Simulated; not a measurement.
## Magnetic state of GdSi2Ru2 from several starts

Aim: find out whether GdSi2Ru2 carries moments, and which collinear order costs least.

Main program and level: unnamed code; PBE with U = 6 eV on Gd f; plane-wave spin-polarised DFT, collinear, PAW, self-consistent single point; PAW set soft_1.

The experiments to compare with:

“Quantum oscillations in a centrosymmetric skyrmion-hosting magnet GdRu2Si2” (2023, arxiv:2212.12280) quotes from earlier work for GdRu2Si2, ThCr2Si2-type tetragonal, forced ferromagnetic (single crystal, earlier work, 5 K): moment (saturation moment per Gd above 10 T) 7 μB [Rounded literature value from the introduction, equal to the free-ion Gd3+ moment; total …].

In doubt: couplings from runs with rigid moments are approximate, which bears on exchange couplings and what follows from them.

## (1) Starting point

Symmetry: I4/mmm, No. 139, tetragonal system. The conventional cell has a = 4.176 Å, b = 4.176 Å, c = 9.607 Å, α = 90.00°, β = 90.00°, γ = 90.00°. Gd has 8 Ru at 3.18 Å and 10 Si at 3.22 to 3.52 Å nearest. Nearest to Si lie 4 Ru at 2.37 Å and 1 Si at 2.57 Å and 5 Gd at 3.22 to 3.52 Å. Nearest to Ru lie 4 Si at 2.37 Å and 4 Ru at 2.95 Å and 4 Gd at 3.18 Å. Farther neighbours are not listed.

## (2) Start 1: ferro +

The first start has every moment pointing the same way.

input.yaml reads:

```yaml
crystal:
  lattice:
    - [-2.0880941803, 2.0880941803, 4.8035851162]
    - [2.0880941803, -2.0880941803, 4.8035851162]
    - [2.0880941803, 2.0880941803, -4.8035851162]
  atoms:
    - { symbol: Gd, position: [0.0, 0.0, 0.0], spin: 7.0 }
    - { symbol: Si, position: [0.36649989, 0.36649989, 0.0] }
    - { symbol: Si, position: [0.63350011, 0.63350011, 0.0] }
    - { symbol: Ru, position: [0.25, 0.75, 0.5] }
    - { symbol: Ru, position: [0.75, 0.25, 0.5] }
magnetization:
  spin_polarized: true
kpoints:
  mp_grid: { grid: [10, 10, 10] }
hamiltonian:
  xc: pbe
  hubbard:
    sites: [{ species: Gd, l: f, u_eff: 6.0 }]
    projectors: ortho-atomic
  pseudopotentials: { kind: paw, paw: { folder: soft_1 } }
scf:
  occupations: { method: fermi_dirac, width: 0.05 }
  lower_state_search: "off"
checkpoint:
  write: ground.run
  compress: false
  write_wavefunctions: false
  write_every: 100000
```

Launch:

```
> dft run input.yaml --threads 4 --pin off --max-ram 8192MiB --backend cpu --events-out ev --progress --plain --runs-dir out
```

Numbers of over 12 decimals in the logs are rounded to 6 here.

Output:

```text
Engine: dft, x86_64-unknown-linux-gnu
Pseudopotentials: kind: paw
Pseudopotential: Gd, paw, valence charge 18, recommended cutoff 420 eV (normal), soft_1/Gd.paw
Pseudopotential: Si, paw, valence charge 4, recommended cutoff 420 eV (normal), soft_1/Si.paw
Pseudopotential: Ru, paw, valence charge 16, recommended cutoff 420 eV (normal), soft_1/Ru.paw
Functional definition: PBE
  parameter kappa = 0.804
  parameter beta = 0.066725
  exchange = pbe_x(kappa = kappa, mu = beta*pi^2/3)
  correlation = pbe_c(beta = beta)
Crystal: 5 atoms, lattice volume = 83.777 Å³
Basis set: ecut = 420 eV, 1637 PW (Γ)
Bands: 39, of which v1, the nominal top of the filled ones, is band 29 counted from 1 (28 counted from 0)
Symmetry: 16 space group operations
Space group: I4/mmm (ITA 139), of the structure as read, at distance tolerance 4.4e-5 Å
Magnetic group: BNS 139.531 (UNI 1191), of the structure as read, at distance tolerance 4.4e-5 Å
k-points: 102 of 1000
Non-local potential: Gd, projectors of the file, l = 0: 3, l = 1: 2, l = 2: 2, l = 3: 3
Non-local potential: Si, projectors of the file, l = 0: 2, l = 1: 2, l = 2: 1
Non-local potential: Ru, projectors of the file, l = 0: 3, l = 1: 2, l = 2: 2, l = 3: 1
PAW form: soft (Blöchl's): semilocal exchange-correlation on the pseudo side does not see the compensation charge
PAW one-centre angular grid: Gd, 590 points (default); XC on 64 Gauss nodes
PAW one-centre angular grid: Si, 110 points (default); XC on 64 Gauss nodes
PAW one-centre angular grid: Ru, 590 points (default); XC on 64 Gauss nodes
Initial density: superposition of atomic densities (chi_scale 0.1, normalization cell, long waves kept (reshape's long-wave potential 0.00 eV rms))
Starting moments: Σ|m| = 7 μB on 1 of 5 sites
Initial wavefunctions: pseudopotential atomic-orbital guess
Functional: x = pbe(κ = 0.804, μ = 0.219515), c = pbe(β = 0.066725)
SCF iter   1: F=—  HF=-22367.005522 eV  |F-HF|=—  |Δ(HF+E_count)|=         —  Δρ=1.92e-1 (↑1.62e-1 ↓1.92e-1)  dr2=2.45e1  dr2_m=2.03e1  M=7.431 μB ∫|m|=7.802 μB  β_m=1.00  ethr=3.10e-3  ⟨swp⟩=6.8  Hψ=32664  notcnv=0
preconditioner: auto → Kerker (q_TF=auto, 2.566 Å⁻¹)  [metal: Δε(μ)=0.014 eV  Ē_g=9.358 eV  σ=0.050 eV  W_gap=0.07  n_scr=30 (ndim 8)  ℏωp=25.7 eV  f_vac=0.000  D(μ)=3.59/eV (n_scr^D=32)]
spin=Collinear: Kerker preconditioning applied to the charge; magnetization (m = ρ↑ − ρ↓) channel mixes plain (no charge-response kernel on spin).
SCF iter   2: F=—  HF=-22360.487169 eV  |F-HF|=—  |Δ(HF+E_count)|=    6.52e0  Δρ=3.50e-2 (↑2.64e-2 ↓3.50e-2)  dr2=2.75e0  dr2_m=1.06e-1  M=7.241 μB ∫|m|=7.514 μB  β_m=0.30  ethr=3.10e-3  ⟨swp⟩=3.2  Hψ=18228  notcnv=0  defer=331
SCF iter   3: F=—  HF=-22363.321643 eV  |F-HF|=—  |Δ(HF+E_count)|=    2.83e0  Δρ=1.62e-2 (↑1.17e-2 ↓1.62e-2)  dr2=3.58e-1  dr2_m=5.56e-2  M=7.231 μB ∫|m|=7.449 μB  β_m=0.30  ethr=3.10e-3  ⟨swp⟩=2.1  Hψ=13484  notcnv=0  defer=339
SCF iter   4: F=—  HF=-22364.729602 eV  |F-HF|=—  |Δ(HF+E_count)|=    1.41e0  Δρ=8.45e-3 (↑6.46e-3 ↓8.45e-3)  dr2=5.31e-2  dr2_m=3.33e-2  M=7.232 μB ∫|m|=7.436 μB  β_m=0.30  ethr=6.18e-4  ⟨swp⟩=2.6  Hψ=16652  notcnv=0  defer=355
SCF iter   5: F=—  HF=-22365.360669 eV  |F-HF|=—  |Δ(HF+E_count)|=   6.31e-1  Δρ=5.99e-3 (↑5.99e-3 ↓4.93e-3)  dr2=1.00e-2  dr2_m=2.04e-2  M=7.228 μB ∫|m|=7.421 μB  β_m=0.30  ethr=9.16e-5  ⟨swp⟩=2.5  Hψ=15294  notcnv=0  defer=356
Mixer restart at iter 5: flushing history
spin-set hold released at iteration 5 (site moments contracting): the magnetisation degrees of freedom join the quasi-Newton model from the next iteration; the mixer history was flushed
SCF iter   6: F=—  HF=-22365.664836 eV  |F-HF|=—  |Δ(HF+E_count)|=   3.04e-1  Δρ=4.31e-3 (↑4.31e-3 ↓3.07e-3)  dr2=6.44e-3  dr2_m=9.17e-3  M=7.221 μB ∫|m|=7.406 μB  β_m=0.65  ethr=1.73e-5  ⟨swp⟩=2.5  Hψ=13196  notcnv=0  defer=356
SCF iter   7: F=—  HF=-22365.966193 eV  |F-HF|=—  |Δ(HF+E_count)|=   3.01e-1  Δρ=9.28e-4 (↑9.28e-4 ↓5.87e-4)  dr2=8.18e-4  dr2_m=3.65e-4  M=7.203 μB ∫|m|=7.362 μB  β_m=0.62  ethr=1.11e-5  ⟨swp⟩=3.3  Hψ=16747  notcnv=0  defer=359
SCF iter   8: F=—  HF=-22365.965917 eV  |F-HF|=—  |Δ(HF+E_count)|=   2.76e-4  Δρ=3.40e-4 (↑2.42e-4 ↓3.40e-4)  dr2=2.29e-4  dr2_m=3.27e-5  M=7.202 μB ∫|m|=7.359 μB  β_m=0.66  ethr=1.41e-6  ⟨swp⟩=2.4  Hψ=13781  notcnv=0  defer=353
SCF iter   9: F=—  HF=-22365.965939 eV  |F-HF|=—  |Δ(HF+E_count)|=   2.16e-5  Δρ=1.74e-4 (↑1.74e-4 ↓1.47e-4)  dr2=1.06e-4  dr2_m=1.03e-5  M=7.201 μB ∫|m|=7.356 μB  β_m=0.77  ethr=3.95e-7  ⟨swp⟩=2.3  Hψ=11525  notcnv=0  defer=349
SCF iter  10: F=—  HF=-22365.965933 eV  |F-HF|=—  |Δ(HF+E_count)|=   5.46e-6  Δρ=7.67e-5 (↑6.17e-5 ↓7.67e-5)  dr2=1.82e-5  dr2_m=7.18e-7  M=7.201 μB ∫|m|=7.354 μB  β_m=0.74  ethr=1.82e-7  ⟨swp⟩=2.1  Hψ=10270  notcnv=0  defer=349
SCF iter  11: F=—  HF=-22365.965931 eV  |F-HF|=—  |Δ(HF+E_count)|=   1.64e-6  Δρ=2.51e-5 (↑2.51e-5 ↓2.10e-5)  dr2=4.47e-6  dr2_m=2.67e-8  M=7.201 μB ∫|m|=7.353 μB  β_m=0.75  ethr=3.14e-8  ⟨swp⟩=2.3  Hψ=11236  notcnv=0  defer=349
SCF iter  12: F=-22365.965931 eV  HF=-22365.965931 eV  |F-HF|=3.09e-8  |Δ(HF+E_count)|=   5.72e-7  Δρ=4.03e-6 (↑3.32e-6 ↓4.03e-6)  dr2=7.86e-8  dr2_m=1.63e-9  M=7.201 μB ∫|m|=7.352 μB  ethr=1.72e-10  ⟨swp⟩=2.2  Hψ=22585  notcnv=0
SCF 1 converged in 12 iterations: F = -22365.965931 eV  dr2 = 7.86e-8
  greatest PAW one-centre occupation: 1.000 electrons in one spin orbital (limit 2), on the Ru atom at site 4 (counted from 0), in its partial waves of l = 0
SCF converged after 12 iterations
Magnetization: 7.2007 μB (32.6003 up, 25.3997 down)
Absolute magnetization: 7.3532 μB (∫|ρ↑−ρ↓|, with the PAW one-centre terms)
Spin contamination: 0.0341 ħ² per cell (⟨S²⟩ above its minimum at these occupations)
Per-site moments (μB) at R_I (Å): [(7.104993, 1.312810), (-0.00610177, 0.977270), (-0.00610177, 0.977270), (-0.023550, 0.977270), (-0.023550, 0.977270)]
Free energy (F): -22365.965931 eV
Harris-Foulkes:  -22365.965931 eV  (|F-HF|=3.09e-8)
Internal energy: -22365.945573 eV  (E = F + TS)
E sigma→0 (E₀):  -22365.955752 eV
Entropy (-TS):   -0.020358 eV (-4.072 meV/atom)
Fermi energy:    15.517387 eV
--- Per-component energies (eV) ---
  E_band       = -253.879903
  E_kinetic    = 1370.032948
  E_local      = -5863.713823  (includes V_loc(G=0)·N_el)
  E_nonlocal   = 1320.946190
  E_hartree    = 2244.732386
  E_xc         = -674.230605
  E_vxc        = -749.238130  (∫ρ·V_xc dr)
  E_hubbard    = 0.120551  (on-site DFT+U / exact-exchange correction)
  E_vhub       = -20.836148  (the Hubbard potential's part of the band-sum identity)
  E_paw        = -14535.461448  (= ΣΔE_a)
  E_vpaw       = -800.529048  (= ΣTr[D̂ρ^β])
  E_aug_tail   = 0.001368  (compensation charges beyond the density's cutoff)
  E_ewald      = -6228.373141
  E_smearing   = -0.020358  (= −TS)
  E_closure    = 0.000000  (closes the sum)
  Σ components = -22365.965931   (vs F -22365.965931, Δ=0.00e0)
Occupation matrices written to <dir>
```

Wall time 6.3 s (4 threads of AMD EPYC 9R14 (Zen 4), shared host); peak memory 0.9 GiB; 24 s of CPU time.

The column dr2 measures how far the density is from self-consistency, as an energy; F and HF (Harris–Foulkes) agree once it is small.

Site moment by atom:

```tsv
atom	site moment (μB)
Gd1	7.10
Si2	-0.01
Si3	-0.01
Ru4	-0.02
Ru5	-0.02
```

The run ends ferromagnetic, with moments up to 7.10 μB.

## (3) Run 2 (antiferro q=(0,0,1/2) +−)

Wavevectors q are in fractions of the reciprocal vectors of the first cell as typed.

Now an order with opposed moments, at the same cutoff and smearing.

This order needs a doubled cell of 10 atoms.

input.yaml, the sections that differ from step 2:

```yaml
crystal:
  lattice:
    - [-2.0880941803, 2.0880941803, 4.8035851162]
    - [2.0880941803, -2.0880941803, 4.8035851162]
    - [4.1761883606, 4.1761883606, -9.6071702324]
  atoms:
    - { symbol: Gd, position: [0.0, 0.0, 0.0], spin: 7.0 }
    - { symbol: Gd, position: [0.0, 0.0, 0.5], spin: -7.0 }
    - { symbol: Si, position: [0.36649989, 0.36649989, 0.0] }
    - { symbol: Si, position: [0.36649989, 0.36649989, 0.5] }
    - { symbol: Si, position: [0.63350011, 0.63350011, 0.0] }
    - { symbol: Si, position: [0.63350011, 0.63350011, 0.5] }
    - { symbol: Ru, position: [0.25, 0.75, 0.25] }
    - { symbol: Ru, position: [0.25, 0.75, 0.75] }
    - { symbol: Ru, position: [0.75, 0.25, 0.25] }
    - { symbol: Ru, position: [0.75, 0.25, 0.75] }
kpoints:
  mp_grid: { grid: [10, 10, 5] }
output:
  write_density: true
  write_potential: true
  elf: true
  volumetric_format: npy
# magnetization, hamiltonian, scf, checkpoint: as in step 2
```

Output:

```text
[...]
Crystal: 10 atoms, lattice volume = 167.554 Å³
Basis set: ecut = 420 eV, 3267 PW (Γ)
Bands: 78, of which v1, the nominal top of the filled ones, is band 58 counted from 1 (57 counted from 0)
Symmetry: 8 space group operations
[...]
k-points: 93 of 500
[...]
Starting moments: Σ|m| = 14 μB on 2 of 10 sites
Starting magnetic order: antiferromagnet; a translation exchanges its spin sublattices: spin-degenerate at every k-point
[...]
SCF iter   1: F=—  HF=-44734.146477 eV  |F-HF|=—  |Δ(HF+E_count)|=         —  Δρ=1.78e-1 (↑1.78e-1 ↓1.78e-1)  dr2=5.03e1  dr2_m=4.06e1  M=0.000 μB ∫|m|=15.497 μB  β_m=1.00  ethr=3.10e-3  ⟨swp⟩=6.3  Hψ=29080  notcnv=0  defer=124
[...]
SCF iter  13: F=-44731.921091 eV  HF=-44731.921091 eV  |F-HF|=5.92e-8  |Δ(HF+E_count)|=   1.31e-7  Δρ=2.51e-6 (↑2.51e-6 ↓2.51e-6)  dr2=8.78e-8  dr2_m=9.77e-10  M=0.000 μB ∫|m|=14.503 μB  ethr=8.62e-11  ⟨swp⟩=11.4  Hψ=37765  notcnv=0
SCF 1 converged in 13 iterations: F = -44731.921091 eV  dr2 = 8.78e-8
[...]
SCF converged after 13 iterations
Magnetization: 0.0000 μB (58.0000 up, 58.0000 down)
Absolute magnetization: 14.5097 μB (∫|ρ↑−ρ↓|, with the PAW one-centre terms)
[...]
Per-site moments (μB) at R_I (Å): [(7.085231, 1.312810), (-7.085231, 1.312810), (-0.00131968, 0.977270), (0.00131968, 0.977270), (-0.00131968, 0.977270), (0.00131968, 0.977270), (3.4239980095052556e-17, 0.977270), (-2.254567017907554e-16, 0.977270), (-2.5656722601794833e-16, 0.977270), (-6.072052958832488e-17, 0.977270)]
Free energy (F): -44731.921091 eV
[...]
Internal energy: -44731.881634 eV  (E = F + TS)
E sigma→0 (E₀):  -44731.901363 eV
Entropy (-TS):   -0.039457 eV (-3.946 meV/atom)
Fermi energy:    15.513537 eV
[...]
--- Band table (eV; the first three rows and the last of 186) ---
  k-point 0 ↑: bands = [... 54 lower, 14.9499, 14.9555, 15.0922, 15.1014, 15.2007, 15.2411, 15.5152, 16.9276, ... 16 higher]
  k-point 1 ↑: bands = [... 54 lower, 14.8900, 15.0151, 15.0575, 15.0838, 15.1444, 15.2891, 15.4923, 17.0854, ... 16 higher]
  k-point 2 ↑: bands = [... 54 lower, 14.7738, 14.7923, 14.8406, 14.9727, 15.1471, 15.3783, 15.5580, 16.8250, ... 16 higher]
  k-point 92 ↓: bands = [... 54 lower, 14.5841, 14.8131, 14.9002, 16.2136, 17.1177, 17.2861, 17.3217, 17.3296, ... 16 higher]
Occupation matrices written to <dir>
```

It took 17 s on 4 threads; peak memory 2.1 GiB; 65 s of CPU time.

Site moment by atom:

```tsv
atom	site moment (μB)
Gd1	7.09
Gd2	-7.09
Si3	0.00
Si4	0.00
Si5	0.00
Si6	0.00
Ru7	0.00
Ru8	0.00
Ru9	0.00
Ru10	0.00
```

The run ends antiferromagnetic, with moments up to 7.09 μB, 1.08 meV an atom above the first run in free energy.

## (4) Run 3 (antiferro q=(1/2,1/2,1/2) +−)

A self-consistent run from these starting moments shows which magnetic state they lead to.

The cell is doubled to 10 atoms to hold this order.

This run holds the same structure in another cell (a 5.639 → 11.277 Å, b 5.639 → 9.607 Å, c 11.277 → 4.176 Å, α 136.5 → 90.0°, β 136.5 → 68.3°, γ 63.2 → 31.6°).

input.yaml, the sections that differ from step 3:

```yaml
crystal:
  lattice:
    - [-4.1761883606, 4.1761883606, 9.6071702324]
    - [0.0, 0.0, 9.6071702324]
    - [0.0, 4.1761883606, 0.0]
  atoms:
    - { symbol: Gd, position: [0.0, 0.0, 0.0], spin: 7.0 }
    - { symbol: Gd, position: [0.5, 0.0, 0.0], spin: -7.0 }
    - { symbol: Si, position: [0.0, 0.36649989, 0.0] }
    - { symbol: Si, position: [0.5, 0.36649989, 0.0] }
    - { symbol: Si, position: [0.0, 0.63350011, 0.0] }
    - { symbol: Si, position: [0.5, 0.63350011, 0.0] }
    - { symbol: Ru, position: [0.5, 0.75, 0.5] }
    - { symbol: Ru, position: [0.0, 0.75, 0.5] }
    - { symbol: Ru, position: [0.0, 0.25, 0.5] }
    - { symbol: Ru, position: [0.5, 0.25, 0.5] }
kpoints:
  mp_grid: { grid: [5, 10, 10] }
# magnetization, hamiltonian, scf, checkpoint: as in step 3
# output: removed
```

Output:

```text
[...]
Free energy (F): -44731.915163 eV
[...]
Internal energy: -44731.876211 eV  (E = F + TS)
E sigma→0 (E₀):  -44731.895687 eV
Entropy (-TS):   -0.038951 eV (-3.895 meV/atom)
Fermi energy:    15.513031 eV
[...]
Occupation matrices written to <dir>
[key lines of the parts left out:]
SCF converged after 13 iterations
Magnetization: 0.0000 μB (58.0000 up, 58.0000 down)
```

The job ended after 11 s (4 threads; peak memory 1.6 GiB; 41 s of CPU time).

Site moment by atom:

```tsv
atom	site moment (μB)
Gd1	7.07
Gd2	-7.07
Si3	0.01
Si4	-0.01
Si5	0.01
Si6	-0.01
Ru7	0.00
Ru8	0.00
Ru9	0.00
Ru10	0.00
```

The run ends antiferromagnetic, with moments up to 7.07 μB, 1.67 meV an atom above the first run in free energy.

## (5) Run 4 (antiferro q=(0,1/2,0) +−)

A self-consistent run from these starting moments shows which magnetic state they lead to.

This order needs a doubled cell of 10 atoms.

This run holds the same structure in another cell (a 11.277 → 5.639 Å, b 9.607 → 11.277 Å, c 4.176 → 5.639 Å, α 90.0 → 136.5°, β 68.3 → 136.5°, γ 31.6 → 63.2°).

input.yaml, the sections that differ from step 4:

```yaml
crystal:
  lattice:
    - [-2.0880941803, 2.0880941803, 4.8035851162]
    - [4.1761883606, -4.1761883606, 9.6071702324]
    - [2.0880941803, 2.0880941803, -4.8035851162]
  atoms:
    - { symbol: Gd, position: [0.0, 0.0, 0.0], spin: 7.0 }
    - { symbol: Gd, position: [0.0, 0.5, 0.0], spin: -7.0 }
    - { symbol: Si, position: [0.36649989, 0.183249945, 0.0] }
    - { symbol: Si, position: [0.36649989, 0.683249945, 0.0] }
    - { symbol: Si, position: [0.63350011, 0.316750055, 0.0] }
    - { symbol: Si, position: [0.63350011, 0.816750055, 0.0] }
    - { symbol: Ru, position: [0.25, 0.375, 0.5] }
    - { symbol: Ru, position: [0.25, 0.875, 0.5] }
    - { symbol: Ru, position: [0.75, 0.125, 0.5] }
    - { symbol: Ru, position: [0.75, 0.625, 0.5] }
kpoints:
  mp_grid: { grid: [10, 5, 10] }
# magnetization, hamiltonian, scf, checkpoint: as in step 4
```

Output:

```text
[...]
Crystal: 10 atoms, lattice volume = 167.554 Å³
Basis set: ecut = 420 eV, 3279 PW (Γ)
Bands: 78, of which v1, the nominal top of the filled ones, is band 58 counted from 1 (57 counted from 0)
Symmetry: 4 space group operations
[...]
k-points: 141 of 500
[...]
Starting moments: Σ|m| = 14 μB on 2 of 10 sites
[...]
Free energy (F): -44731.923727 eV
[...]
Internal energy: -44731.884771 eV  (E = F + TS)
E sigma→0 (E₀):  -44731.904249 eV
Entropy (-TS):   -0.038957 eV (-3.896 meV/atom)
Fermi energy:    15.512915 eV
[...]
Occupation matrices written to <dir>
[key lines of the parts left out:]
SCF converged after 13 iterations
Magnetization: 0.0000 μB (58.0000 up, 58.0000 down)
```

The job ended after 22 s (4 threads; peak memory 2.9 GiB).

The run ends antiferromagnetic, with moments up to 7.09 μB, 0.813 meV an atom above the first run in free energy.

## (6) The states side by side

Lowest of the starts tried; no proof of the ground state. Ranking, by row:

```tsv
typed order	final state	order kept	energy over the lowest (meV an atom)	energy (meV a magnetic atom)	largest moment (μB)	net moment (μB a cell)	atoms
ferro +	ferromagnetic	yes	0	0	7.105	7.201	5
antiferro q=(0,1/2,0) +-	antiferromagnetic	yes	0.813	4.067	7.09	0	10
antiferro q=(0,0,1/2) +-	antiferromagnetic	yes	1.077	5.385	7.085	0	10
antiferro q=(1/2,1/2,1/2) +-	antiferromagnetic	yes	1.67	8.35	7.075	0	10
```

## (7) Against a Heisenberg model

Couplings from a run on the lowest state (rigid moments), for some of the shells:

```tsv
pair	distance (Å)	mean J (meV)	range within the shell (meV)
Gd–Gd	4.18	0.109	0
Gd–Gd	5.64	0.502	0
Gd–Gd	5.91	-0.0632	0
Gd–Gd	8.17	0.0271	0
Gd–Gd	8.35	-0.00471	0
Gd–Gd	9.34	-0.0120	0
Gd–Gd	9.61	0.0939	0
Gd–Gd	10.08	-0.0123	0
```

With E = −Σ J e·e over ordered pairs, summed pair by pair out to 11.68 Å, the orders cost (meV a magnetic atom):

```tsv
typed order	self-consistent	from the couplings
ferro +	0.0	0.0
antiferro q=(0,1/2,0) +-	4.1	4.4
antiferro q=(0,0,1/2) +-	5.4	5.0
antiferro q=(1/2,1/2,1/2) +-	8.3	8.1
```

## (8) What came out

| Property | Result |
| --- | --- |
| lowest state found | ferromagnetic (typed ferro +) |
| largest site moment in that state | 7.10 μB |
| net moment a cell in that state | 7.2 μB |
| next state | antiferromagnetic, 4.07 meV a magnetic atom higher |

What this shows: Of the runs that finished, the ferromagnetic state from the start «ferro +» lies lowest, with moments up to 7.10 μB, 4.1 meV a magnetic atom below the next, an antiferromagnetic state. The moments on Gd change by no more than 1 % between the orders, so they keep their size. A coupling run on the lowest state with moments reads a negative rotation (-0.87 meV a cell at q = (0.08, -0.08, 0.08) of its cell, a point of a coarse mesh), so another order, collinear or not, may lie lower; for orders in the ranking the self-consistent energies outweigh this reading. The couplings rank the orders as the self-consistent runs do; the largest miss is 0.367 meV, on an order at 5.39 meV.

**Limits.** Only free energies at a smearing of 0.05 eV are compared; with states at the Fermi level the differences shift at zero width. Only the starts of this study were tried, which is no proof of the ground state: further patterns and wavevectors are not in the ranking. Computed site moments are spin alone, and a bulk measurement is set against the net moment of the parallel state; measured ones hold the orbital part as well. The cell is a computed entry of a database, at its computed volume; whether it is the phase that this substance takes at low temperature was not checked, so the results belong to this structure alone. The program's own search for lower states was off in the run that this rests on. The 4f shell is half filled, so it carries no orbital moment to first order.

Computed beside measured:

| quantity | measured | PBE with U = 6 eV on Gd f |
| --- | --- | --- |
| moment (net of the parallel state, a Gd) (μB) | 7 | 7.20 (+2.9 %) |

Measured values from arxiv:2212.12280 (2023).

**Verdict.** The moment is off by +2.9 %. No cell relaxation is part of this session.

[Logs and program files are shortened in this print: banners, set-up blocks, solver, clock and traceback lines can be left out without a mark of their own.]

[Logs are printed without paths, hosts, clocks, repeated set-up lines and the standing remarks that a program may print on its own settings, such as how far it seeks lower states.]

[Hosts, paths, dates, database ids (printed as entryN), source tags and the programs' standing remarks are cut or masked in the printed files.]

[Where a cell is said to come from a database of computed structures, the database is the Materials Project.]
